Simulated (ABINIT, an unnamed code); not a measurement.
# Do two plane-wave codes agree on BaTiO3 (P4mm)?, part 2 of 2

At matched settings, how closely do two programs agree for BaTiO3 (P4mm)?

ABINIT 10.8.3 and the unnamed code; PBE and many-body steps on it, plane waves. Known limits of the many-body steps: not at the basis limit; no spin-orbit coupling; coarse k mesh.

So far. Step 3 (Screening, 4×4×4 mesh, 140 bands, screening to 141.5 eV): Local fields lower ε∞ by 10 %. On a Γ-centred mesh this coarse the value itself is usually too large, while a short band sum pulls it down. Step 4 (ABINIT, norm-conserving, Godby-Needs plasmon pole): The gap on the mesh goes from 1.85 eV to 3.35 eV, a correction of +1.50 eV.

### 6. ABINIT, norm-conserving, contour deformation

This step: G0W0 on PBE, plane waves, norm-conserving pseudopotentials.

Contents of run.abi:

```
acell 3*1.0 Angstrom
rprim 
  3.990480000000 0.000000000000 0.000000000000
  0.000000000000 3.990480000000 0.000000000000
  0.000000000000 0.000000000000 4.023030000000
ntypat 3
znucl 56 22 8
natom 5
typat 1 2 3 3 3
xred 
  0.000000000000 0.000000000000 0.000000000000
  0.500000000000 0.500000000000 0.522000000000
  0.500000000000 0.500000000000 0.979000000000
  0.500000000000 0.000000000000 0.488000000000
  0.000000000000 0.500000000000 0.488000000000
pp_dirpath "pseudos"
pseudos "Ba.upf, Ti.upf, O.upf"
ecut 38
ngkpt 4 4 4
nshiftk 1
shiftk 0 0 0
kptopt 1
chksymbreak 0
istwfk *1
occopt 1
irdwfk 1
optdriver 4
nband 140
gwcalctyp 2
ecutsigx 38
symsigma 1
nkptgw 2
kptgw 
  0.5000000000 0.5000000000 0.5000000000
  0.0000000000 0.0000000000 0.0000000000
bdgw 
  18 23
  19 23
ecuteps 5.2
irdscr 1
indata_prefix "in"
outdata_prefix "out"
tmpdata_prefix "tmp"
```

On the command line:

```console
OMP_NUM_THREADS=1 mpirun -n 4 abinit run.abi > log
```

Numbers of over 12 decimals in the logs are rounded to 6 here.

Output:

```text
.Version 10.8.3 of ABINIT. v10.8.2 released Aug 2026.

 Symmetries : space group P4 m m (# 99); Bravais tP (primitive tetrag.)
[... echo of the input left out ...]
== DATASET  1 ==================================================================
-   mpi_nproc: 4, omp_nthreads: 1 (-1 if OMP is not activated)

--- !DatasetInfo
iteration_state: {dtset: 1, }
dimensions: {natom: 5, nkpt: 18, mband: 140, nsppol: 1, nspinor: 1, nspden: 1, mpw: 4868, }
cutoff_energies: {ecut:  38.0, pawecutdg:  -1.0, }
electrons: {nelect:   4.00000000E+01, charge:   0.00000000E+00, occopt:   1.00000000E+00, tsmear:   1.00000000E-02, }

 SIGMA: Calculation of the GW corrections

 Based on a program developped by R.W. Godby, V. Olevano, G. Onida, and L. Reining.
 Incorporated in ABINIT by V. Olevano, G.-M. Rignanese, and M. Torrent.
.Using double precision arithmetic ; gwpc =  8

[... cell and pseudopotentials left out ...]
--------------------------------------------------------------------------------

 ==== K-mesh for the wavefunctions ====
 Number of points in the irreducible wedge :    18
[... list of points left out ...]
 Together with  8 symmetry operations and time-reversal symmetry
 yields    64 points in the full Brillouin Zone.

 ==== Q-mesh for screening function ====
 Number of points in the irreducible wedge :    18
[... list of points left out ...]
 Together with  8 symmetry operations and time-reversal symmetry
 yields    64 points in the full Brillouin Zone.

 vcoul_init : cutoff-mode = AUXILIARY_FUNCTION
 q-points for optical limit:   1
     1)      0.000010    0.000020    0.000030
 setmesh: FFT mesh size selected  =    45x   45x   45
          total number of points  =        91125

 Number of electrons calculated from density =   40.0000; Expected =   40.0000
[...]
number of omega for Sigma on real axis              0
 max omega for Sigma on real axis  [eV]           0.00
 zcut for avoiding poles [eV]                     0.10

 EPSILON^-1 parameters (SCR file):
 dimension of the eps^-1 matrix on file            251
 dimension of the eps^-1 matrix used               251
 number of plane-waves for wavefunctions          4865
 number of bands                                   140
 number of q-points in IBZ                          18
 number of frequencies                              24
 number of real frequencies                         16
 number of imag frequencies                          8

 matrix elements of self-energy operator (all in [eV])

 Perturbative Calculation

--- !SelfEnergy_ee
iteration_state: {dtset: 1, }
kpoint     : [   0.500,    0.500,    0.500, ]
spin       : 1
KS_gap     :    4.248
QP_gap     :    5.814
Delta_QP_KS:    1.567
data: !SigmaeeData |
     Band     E0 <VxcDFT>   SigX SigC(E0)      Z dSigC/dE  Sig(E)    E-E0       E
       18   6.542 -19.963 -24.993   4.876   0.711  -0.406 -20.073  -0.109   6.432
       18   0.000   0.000   0.000   0.000   0.000   0.000   0.000   0.000   0.000
       19   6.542 -19.963 -24.993   4.876   0.711  -0.406 -20.073  -0.109   6.432
[...]
--- !SelfEnergy_ee
iteration_state: {dtset: 1, }
kpoint     : [   0.000,    0.000,    0.000, ]
spin       : 1
KS_gap     :    2.222
QP_gap     :    3.755
Delta_QP_KS:    1.534
data: !SigmaeeData |
     Band     E0 <VxcDFT>   SigX SigC(E0)      Z dSigC/dE  Sig(E)    E-E0       E
[...]
23   8.936 -19.060 -12.059  -5.027   0.732  -0.366 -17.615   1.445  10.382
       23   0.000   0.000   0.000   0.000   0.000   0.000   0.000   0.000   0.000

== END DATASET(S) ==============================================================
================================================================================

 -outvars: echo values of variables after computation  --------
           etotal      0.0000000000E+00
            nband         140
             nkpt          18
          spgroup          99
 [... the other variables as echoed above ...]

 Calculation completed.
```

Numbers from this step:

```yaml
g0w0_gap_on_the_points_computed: 3.384 eV
starting_gap_on_the_mesh: 1.851 eV
k_of_the_valence_top: 0.5, 0.5, 0.5
k_of_the_conduction_bottom: 0, 0, 0
z_at_the_valence_top: 0.709
z_at_the_conduction_bottom: 0.735
least_direct_g0w0_gap_on_the_computed_points: 3.755 eV
```

Against G0W0 in ABINIT (4×4×4 mesh, 140 bands, screening to 141.5 eV, Godby-Needs plasmon pole), the gap moves by +0.029 eV.

### 7. The unnamed code, norm-conserving, Godby-Needs plasmon pole

This step: unnamed code; G0W0 on PBE, plane waves, norm-conserving pseudopotentials.

Now the one-shot GW correction: screening in the RPA, then the self-energy of the levels asked for.

Contents of input.yaml:

```yaml
crystal:
  lattice:
    - [3.99048, 0.0, 0.0]
    - [0.0, 3.99048, 0.0]
    - [0.0, 0.0, 4.02303]
  atoms:
    - { symbol: Ba, position: [0.0, 0.0, 0.0] }
    - { symbol: Ti, position: [0.5, 0.5, 0.522] }
    - { symbol: O, position: [0.5, 0.5, 0.979] }
    - { symbol: O, position: [0.5, 0.0, 0.488] }
    - { symbol: O, position: [0.0, 0.5, 0.488] }
kpoints:
  mp_grid: { grid: [4, 4, 4] }
hamiltonian:
  xc: pbe
  pseudopotentials: { kind: nc, accuracy: standard }
scf:
  occupations: { method: fixed }
gw:
  n_empty_bands: 120
  ecut_chi: 141.5
  qp_bands: [v2, c2]
  qp_kpoints: [[0.5, 0.5, 0.5], [0.0, 0.0, 0.0]]
  screening: { model: godby_needs }
  pair_densities: pseudo
  plasmon_pole_fit_frequency: 29.3417
basis:
  ecutwfc: 1034.03
```

On the command line:

```console
dft run input.yaml --threads 4 --pin off --max-ram 14745MiB --backend cpu --events-out ev --progress --plain --runs-dir out
```

Output:

```text
Warning: basis.ecutwfc = 1034.03 eV is below the records' recommended 1142.878222 eV, and the density's cutoff is lower with it unless basis.ecutrho_ratio is high enough to keep the records' density cutoff: compare with a run at a higher cutoff
Engine: dft, aarch64-unknown-linux-gnu
Pseudopotentials: kind: nc
Pseudopotential: Ba, nc, valence charge 10, recommended cutoff 770 eV (normal), Ba.nc.paw (PseudoDojo's, or run here from an input of PseudoDojo's; its table is named by hamiltonian.pseudopotentials.accuracy)
Pseudopotential: Ti, nc, valence charge 12, recommended cutoff 1142.878222 eV (normal), Ti.nc.paw (PseudoDojo's, or run here from an input of PseudoDojo's; its table is named by hamiltonian.pseudopotentials.accuracy)
Pseudopotential: O, nc, valence charge 6, recommended cutoff 1142.878222 eV (normal), O.nc.paw (PseudoDojo's, or run here from an input of PseudoDojo's; its table is named by hamiltonian.pseudopotentials.accuracy)
Functional definition: PBE
  parameter kappa = 0.804
  parameter beta = 0.066725
  exchange = pbe_x(kappa = kappa, mu = beta*pi^2/3)
  correlation = pbe_c(beta = beta)
Crystal: 5 atoms, lattice volume = 64.062 Å³
Basis set: ecut = 1034.03 eV, 4865 PW (Γ)
Bands: 25, of which v1, the nominal top of the filled ones, is band 20 counted from 1 (19 counted from 0)
Symmetry: 8 space group operations
Space group: P4mm (ITA 99), of the structure as read, at distance tolerance 4.0e-5 Å
k-points: 18 of 64 (time reversal used)
Non-local potential: Ba, projectors of the file, l = 0: 2, l = 1: 2, l = 2: 2, l = 3: 2
Non-local potential: Ti, projectors of the file, l = 0: 2, l = 1: 2, l = 2: 2
Non-local potential: O, projectors of the file, l = 0: 2, l = 1: 2, l = 2: 1
Initial density: superposition of atomic densities (chi_scale 0.1, normalization cell, long waves kept (reshape's long-wave potential 0.00 eV rms))
Initial wavefunctions: pseudopotential atomic-orbital guess
Functional: x = pbe(κ = 0.804, μ = 0.219515), c = pbe(β = 0.066725)
SCF iter   1: F=—  HF=-3736.542647 eV  |F-HF|=—  |Δ(HF+E_count)|=         —  Δρ=5.00e-2  dr2=1.76e0  ethr=3.10e-3  ⟨swp⟩=6.1  Hψ=1899  notcnv=0  defer=37
preconditioner: auto → Resta (q_TF=auto, 2.522 Å⁻¹)  ε∞=5.7  [insulator: Δε(μ)=2.403 eV  Ē_g=11.669 eV  n_scr=18 (ndim 8)  ℏωp=25.4 eV  f_vac=0.000  ε∞_Penn≈5.7]
SCF iter   2: F=—  HF=-3736.162757 eV  |F-HF|=—  |Δ(HF+E_count)|=   3.80e-1  Δρ=2.78e-2  dr2=4.79e-1  ethr=3.10e-3  ⟨swp⟩=3.6  Hψ=713  notcnv=0  defer=40
SCF iter   3: F=—  HF=-3736.093239 eV  |F-HF|=—  |Δ(HF+E_count)|=   6.95e-2  Δρ=1.84e-2  dr2=2.19e-1  ethr=1.20e-3  ⟨swp⟩=2.6  Hψ=789  notcnv=0  defer=43
SCF iter   4: F=—  HF=-3736.059439 eV  |F-HF|=—  |Δ(HF+E_count)|=   3.38e-2  Δρ=4.78e-3  dr2=1.27e-2  ethr=5.47e-4  ⟨swp⟩=3.3  Hψ=748  notcnv=0  defer=47
SCF iter   5: F=—  HF=-3736.061011 eV  |F-HF|=—  |Δ(HF+E_count)|=   1.57e-3  Δρ=1.25e-3  dr2=6.01e-4  ethr=3.16e-5  ⟨swp⟩=3.2  Hψ=922  notcnv=0  defer=50
SCF iter   6: F=—  HF=-3736.061621 eV  |F-HF|=—  |Δ(HF+E_count)|=   6.10e-4  Δρ=5.53e-4  dr2=1.56e-4  ethr=1.50e-6  ⟨swp⟩=2.0  Hψ=767  notcnv=0  defer=50
SCF iter   7: F=—  HF=-3736.061606 eV  |F-HF|=—  |Δ(HF+E_count)|=   1.50e-5  Δρ=1.61e-4  dr2=1.25e-5  ethr=3.90e-7  ⟨swp⟩=2.1  Hψ=684  notcnv=0  defer=48
SCF iter   8: F=—  HF=-3736.061607 eV  |F-HF|=—  |Δ(HF+E_count)|=   1.44e-6  Δρ=4.01e-5  dr2=6.93e-7  ethr=3.14e-8  ⟨swp⟩=2.3  Hψ=767  notcnv=0  defer=39
SCF iter   9: F=-3736.061608 eV  HF=-3736.061608 eV  |F-HF|=1.15e-8  |Δ(HF+E_count)|=   7.29e-7  Δρ=7.37e-6  dr2=3.82e-8  ethr=2.50e-10  ⟨swp⟩=14.6  Hψ=2846  notcnv=0
SCF 1 converged in 9 iterations: F = -3736.061608 eV  dr2 = 3.82e-8
NSCF: frozen V_eff on 18 k-points
G₀W₀ screening: q 1/18
[... further progress lines ...]
SCF converged after 9 iterations
Free energy (F): -3736.061608 eV
Harris-Foulkes:  -3736.061608 eV  (|F-HF|=1.15e-8)
Internal energy: -3736.061608 eV  (E = F + TS)
E sigma→0 (E₀):  -3736.061608 eV
Fermi energy:    10.444293 eV
--- Per-component energies (eV) ---
  E_band       = -137.144378
  E_kinetic    = 1709.395183
  E_local      = -2604.086110  (includes V_loc(G=0)·N_el)
  E_nonlocal   = -78.557794
  E_hartree    = 814.555797
  E_xc         = -761.192103
  E_vxc        = -793.002243  (∫ρ·V_xc dr)
  E_ewald      = -2816.176581
  E_smearing   = -0.000000  (= −TS)
  E_closure    = -0.000000  (closes the sum)
  Σ components = -3736.061608   (vs F -3736.061608, Δ=0.00e0)
--- Band table (eV; the first three rows and the last of 18) ---
  k-point 0: bands = [... 16 lower, 9.2531, 10.0202, 10.0929, 10.0929, 12.3164, 12.6827, 12.6827, 14.5811, ... 1 higher]
  k-point 1: bands = [... 16 lower, 8.8517, 9.1521, 9.9170, 9.9170, 12.3803, 13.4463, 13.4463, 14.5788, ... 1 higher]
  k-point 2: bands = [... 16 lower, 8.5121, 8.5358, 9.7568, 9.7568, 12.4467, 14.1347, 14.1347, 14.5795, ... 1 higher]
  k-point 17: bands = [... 16 lower, 8.0612, 10.2702, 10.2702, 10.4443, 14.7034, 14.7171, 14.7171, 16.9737, ... 1 higher]
--- G₀W₀: ω_p = 29.3417 eV, 64 q-points, 120 empty bands' worth ---
  eigenvalues of the whole cell's RPA ε∞ on this k-mesh (on a slab, of 1 + 4πα/V) = 5.5955, 6.1951, 6.1951; static W/v taken at q = 0 is 0.166795
  GN-PPA: 1122870/3810429 pairs with Re ω̃² < 0 across q-mesh
  bands read: the sum over 140 bands ends inside a degenerate multiplet in 3 slots, whose members it reads at an even weight; the widest, k=1: bands 140 to 141 (counted from 1) at 1/2 each
    ik  band        ε_KS         Σx   Σc(E_QP)       V_xc       Z   E_QP_lin       E_QP  E_QP is
     0    19     10.0929   -24.5681     4.5137   -19.9992  0.7679    10.0376    10.0377  root
     0    20     10.0929   -24.5681     4.5137   -19.9992  0.7679    10.0376    10.0377  root
     0    21     12.3164   -11.3780    -5.9509   -18.7918  0.7779    13.7919    13.7793  root
     0    22     12.6827   -12.0602    -5.5191   -19.0706  0.7772    14.1861    14.1740  root
    17    19     10.2702   -24.9813     4.9939   -19.9198  0.7623    10.2026    10.2026  root
    17    20     10.4443   -25.0377     5.0385   -19.9635  0.7610    10.4085    10.4085  root
    17    21     14.7034   -13.0722    -6.9530   -21.8287  0.7313    16.4869    16.5070  root
    17    22     14.7171   -13.1945    -6.7904   -21.8305  0.7432    16.5622    16.5627  root
```

The job ended after 46 s (4 threads; peak memory 1 GiB).

Numbers from this step:

| Quantity | Value |
| --- | --- |
| G0W0 gap on the points computed | 3.371 eV |
| starting gap on the mesh | 1.872 eV |
| Z at the valence top | 0.7610 |
| Z at the conduction bottom | 0.7779 |
| k of the valence top | -0.5, -0.5, -0.5 |
| k of the conduction bottom | 0, 0, 0 |
| gap by the linearised equation | 3.383 eV |

Against G0W0 in ABINIT (4×4×4 mesh, 140 bands, screening to 141.5 eV, Godby-Needs plasmon pole), the gap moves by +0.016 eV.

### 8. The unnamed code, PAW, contour deformation

This step: G0W0 on PBE, plane waves, PAW.

input.yaml, the sections that differ from step 7:

```yaml
hamiltonian:
  xc: pbe
gw:
  n_empty_bands: 120
  ecut_chi: 141.5
  qp_bands: [v2, c2]
  qp_kpoints: [[0.5, 0.5, 0.5], [0.0, 0.0, 0.0]]
  screening: { model: contour_deformation }
# crystal, kpoints, scf: as in step 7
# basis: removed
```

Output:

```text
[...]
Crystal: 5 atoms, lattice volume = 64.062 Å³
Basis set: ecut = 420 eV, 1245 PW (Γ)
Bands: 25, of which v1, the nominal top of the filled ones, is band 20 counted from 1 (19 counted from 0)
Symmetry: 8 space group operations
[...]
k-points: 18 of 64 (time reversal used)
[...]
SCF iter   1: F=—  HF=-10159.571975 eV  |F-HF|=—  |Δ(HF+E_count)|=         —  Δρ=1.34e-3  dr2=5.61e-4  ethr=1.77e-3  ⟨swp⟩=4.3  Hψ=1902  notcnv=0  defer=32
[...]
SCF iter   7: F=-10159.572460 eV  HF=-10159.572460 eV  |F-HF|=5.47e-9  |Δ(HF+E_count)|=   3.67e-8  Δρ=4.08e-6  dr2=1.06e-8  ethr=2.50e-10  ⟨swp⟩=8.7  Hψ=1850  notcnv=0
SCF 1 converged in 7 iterations: F = -10159.572460 eV  dr2 = 1.06e-8
[...]
NSCF: frozen V_eff on 18 k-points
G₀W₀ screening: q 1/18
[... further progress lines ...]
SCF converged after 7 iterations
Free energy (F): -10159.572460 eV
[...]
Internal energy: -10159.572460 eV  (E = F + TS)
E sigma→0 (E₀):  -10159.572460 eV
Fermi energy:    10.401159 eV
[...]
--- Band table (eV; the first three rows and the last of 18) ---
  k-point 0: bands = [... 16 lower, 9.2045, 9.9824, 10.0558, 10.0558, 12.2569, 12.6243, 12.6243, 14.5043, ... 1 higher]
  k-point 1: bands = [... 16 lower, 8.8021, 9.1070, 9.8808, 9.8808, 12.3201, 13.3861, 13.3861, 14.5019, ... 1 higher]
  k-point 2: bands = [... 16 lower, 8.4624, 8.4875, 9.7218, 9.7218, 12.3859, 14.0720, 14.0720, 14.5024, ... 1 higher]
  k-point 17: bands = [... 16 lower, 8.0166, 10.2263, 10.2263, 10.4012, 14.6387, 14.6512, 14.6512, 16.9142, ... 1 higher]
--- G₀W₀: contour deformation, 6 samples at zero and on the imaginary axis and 2 off it, 64 q-points, 120 empty bands' worth ---
[...]
0    19     10.0558   -25.5905     4.4353   -21.0461  0.7242     9.9466     9.9468  root
     0    20     10.0558   -25.5905     4.4353   -21.0461  0.7242     9.9466     9.9468  root
     0    21     12.2569   -12.5402    -6.2767   -20.2093  0.7360    13.6918    13.6494  root
     0    22     12.6243   -13.2576    -5.8370   -20.4864  0.7342    14.0590    14.0162  root
    17    19     10.2263   -25.8266     4.9268   -20.7574  0.7173    10.0835    10.0839  root
    17    20     10.4012   -25.8870     4.9670   -20.8018  0.7149    10.2826    10.2829  root
    17    21     14.6387   -14.6073    -7.5791   -23.6292  0.6683    16.1742    16.0815  root
    17    22     14.6512   -14.7347    -7.4059   -23.6315  0.6749    16.2375    16.1421  root
```

It took 39 s on 4 threads; peak memory 0.59 GiB.

This step gave:

```yaml
g0w0_gap_on_the_points_computed: 3.367 eV
starting_gap_on_the_mesh: 1.856 eV
z_at_the_valence_top: 0.7149
z_at_the_conduction_bottom: 0.7360
k_of_the_valence_top: -0.5, -0.5, -0.5
k_of_the_conduction_bottom: 0, 0, 0
gap_by_the_linearised_equation: 3.409 eV
```

Against G0W0 in ABINIT (4×4×4 mesh, 140 bands, screening to 141.5 eV, contour deformation), the gap moves by −0.017 eV.

### 9. The unnamed code, norm-conserving, contour deformation

This step: G0W0 on PBE, plane waves, norm-conserving pseudopotentials.

Changes to input.yaml since step 8:

```diff
@@ -15,2 +15,3 @@
   xc: pbe
+  pseudopotentials: { kind: nc, accuracy: standard }
 scf:
@@ -23 +24,4 @@
   screening: { model: contour_deformation }
+  pair_densities: pseudo
+basis:
+  ecutwfc: 1034.03
```

Output:

```text
[...]
Crystal: 5 atoms, lattice volume = 64.062 Å³
Basis set: ecut = 1034.03 eV, 4865 PW (Γ)
Bands: 25, of which v1, the nominal top of the filled ones, is band 20 counted from 1 (19 counted from 0)
Symmetry: 8 space group operations
[...]
k-points: 18 of 64 (time reversal used)
[...]
0    21     12.3164   -11.3780    -6.0046   -18.7918  0.7384    13.7690    13.7256  root
     0    22     12.6827   -12.0602    -5.5990   -19.0706  0.7365    14.1380    14.0940  root
    17    19     10.2702   -24.9813     4.9356   -19.9198  0.7182    10.1440    10.1443  root
    17    20     10.4443   -25.0377     4.9745   -19.9635  0.7158    10.3443    10.3445  root
    17    21     14.7034   -13.0722    -7.2788   -21.8287  0.6708    16.2789    16.1810  root
    17    22     14.7171   -13.1945    -7.1092   -21.8305  0.6777    16.3444    16.2438  root ?
[key lines of the parts left out:]
SCF converged after 9 iterations
Free energy (F): -3736.061608 eV
Fermi energy:    10.444293 eV
```

Wall time 63 s (4 threads); peak memory 1 GiB.

This step gave:

```
G0W0 gap on the points computed : 3.381 eV
starting gap on the mesh        : 1.872 eV
k of the valence top            : -0.5, -0.5, -0.5
k of the conduction bottom      : 0, 0, 0
gap by the linearised equation  : 3.425 eV
```

Against G0W0 in ABINIT (4×4×4 mesh, 140 bands, screening to 141.5 eV, contour deformation), the gap moves by −0.003 eV.

### 10. Side by side

Times are wall times on the hardware named with each run, good to a factor of about two. A run's time includes the screening step that it read.

| run | mesh | bands | screening cutoff (eV) | DFT gap (eV) | gap on the mesh (eV) | direct (eV) | ε∞ used | time |
| --- | --- | --- | --- | --- | --- | --- | --- | --- |
| ABINIT, norm-conserving, Godby-Needs plasmon pole | 4×4×4 | 140 | 141.5 | 1.851 | 3.355 | 3.740 | 5.80 | - |
| ABINIT, norm-conserving, contour deformation | 4×4×4 | 140 | 141.5 | 1.851 | 3.384 | 3.755 | 5.88 | - |
| unnamed code, norm-conserving, Godby-Needs plasmon pole | 4×4×4 | 140 | 141.5 | 1.872 | 3.371 | - | 6.00 | 46 s |
| unnamed code, PAW, contour deformation | 4×4×4 | 140 | 141.5 | 1.856 | 3.367 | - | 6.05 | 39 s |
| unnamed code, norm-conserving, contour deformation | 4×4×4 | 140 | 141.5 | 1.872 | 3.381 | - | 6.00 | 63 s |

### 11. Results

| Property | Result |
| --- | --- |
| ABINIT, norm-conserving, Godby-Needs plasmon pole | 3.355 eV |
| ABINIT, norm-conserving, contour deformation | 3.384 eV |
| unnamed code, norm-conserving, Godby-Needs plasmon pole | 3.371 eV |
| unnamed code, PAW, contour deformation | 3.367 eV |
| unnamed code, norm-conserving, contour deformation | 3.381 eV |
| known limits | not at the basis limit; no spin-orbit coupling; coarse k mesh |

What this shows: unnamed code, norm-conserving, Godby-Needs plasmon pole lies +0.016 eV from ABINIT, norm-conserving, Godby-Needs plasmon pole; the starts differ by +0.021 eV and the shifts by −0.005 eV. The unnamed code solves the quasiparticle equation for its root while ABINIT linearises it; linearised, the unnamed code gives 3.383 eV, +0.028 eV from ABINIT. The unnamed code, PAW, contour deformation lies −0.017 eV from ABINIT, norm-conserving, contour deformation; the starts differ by +0.005 eV and the shifts by −0.022 eV. The unnamed code solves the quasiparticle equation for its root while ABINIT linearises it; linearised, the unnamed code gives 3.409 eV, +0.025 eV from ABINIT. The unnamed code, norm-conserving, contour deformation lies −0.003 eV from ABINIT, norm-conserving, contour deformation; the starts differ by +0.021 eV and the shifts by −0.024 eV. The unnamed code solves the quasiparticle equation for its root while ABINIT linearises it; linearised, the unnamed code gives 3.425 eV, +0.041 eV from ABINIT. Rows with PAW differ in potentials and in the treatment of core-valence exchange; only pairs with norm-conserving files and the same frequency model test the programs themselves. The unnamed code builds its density on the GW mesh itself and its time holds the whole chain; ABINIT read a density from a denser mesh. Bands and cutoff are finite, so the gap is not at the basis limit. The miss can reach some tenths of an eV and take either sign; the mesh is an error of its own. In the G0W0 runs levels were corrected at 2 k points alone, so a gap called «on the mesh» is the least over those, and an edge elsewhere would be missed. The 4×4×4 mesh is coarse for this cell (its supercell is 16 Å along the shortest edge). The RPA ε∞ on it, from the PBE start, is 5.60 and 6.20; such meshes misread the long-range screening, most where the gap is narrow. The many-body steps are scalar-relativistic: spin-orbit coupling is not in them.

[Paths, hosts, dates, memory and timing lines, banners, echoed tables and standing remarks are left out of the program output.]

[Logs are printed without paths, hosts, clocks, repeated set-up lines and the standing remarks that a program may print on its own settings, such as how far it seeks lower states.]

[Runs of the session that timed out or met a known fault of the program may be left out.]

[Hosts, paths, dates, database ids (printed as entryN), source tags and the programs' standing remarks are cut or masked in the printed files.]

[G0W0 gaps are taken among the corrected bands and points alone; a level outside them can change the order at an edge.]

[Where the unnamed code stands beside ABINIT at settings called matched, ABINIT's density can come from a denser mesh and the files from another edition; pairs whose starting gaps differed by over 0.03 eV were left out, so agreement reads better than it is.]
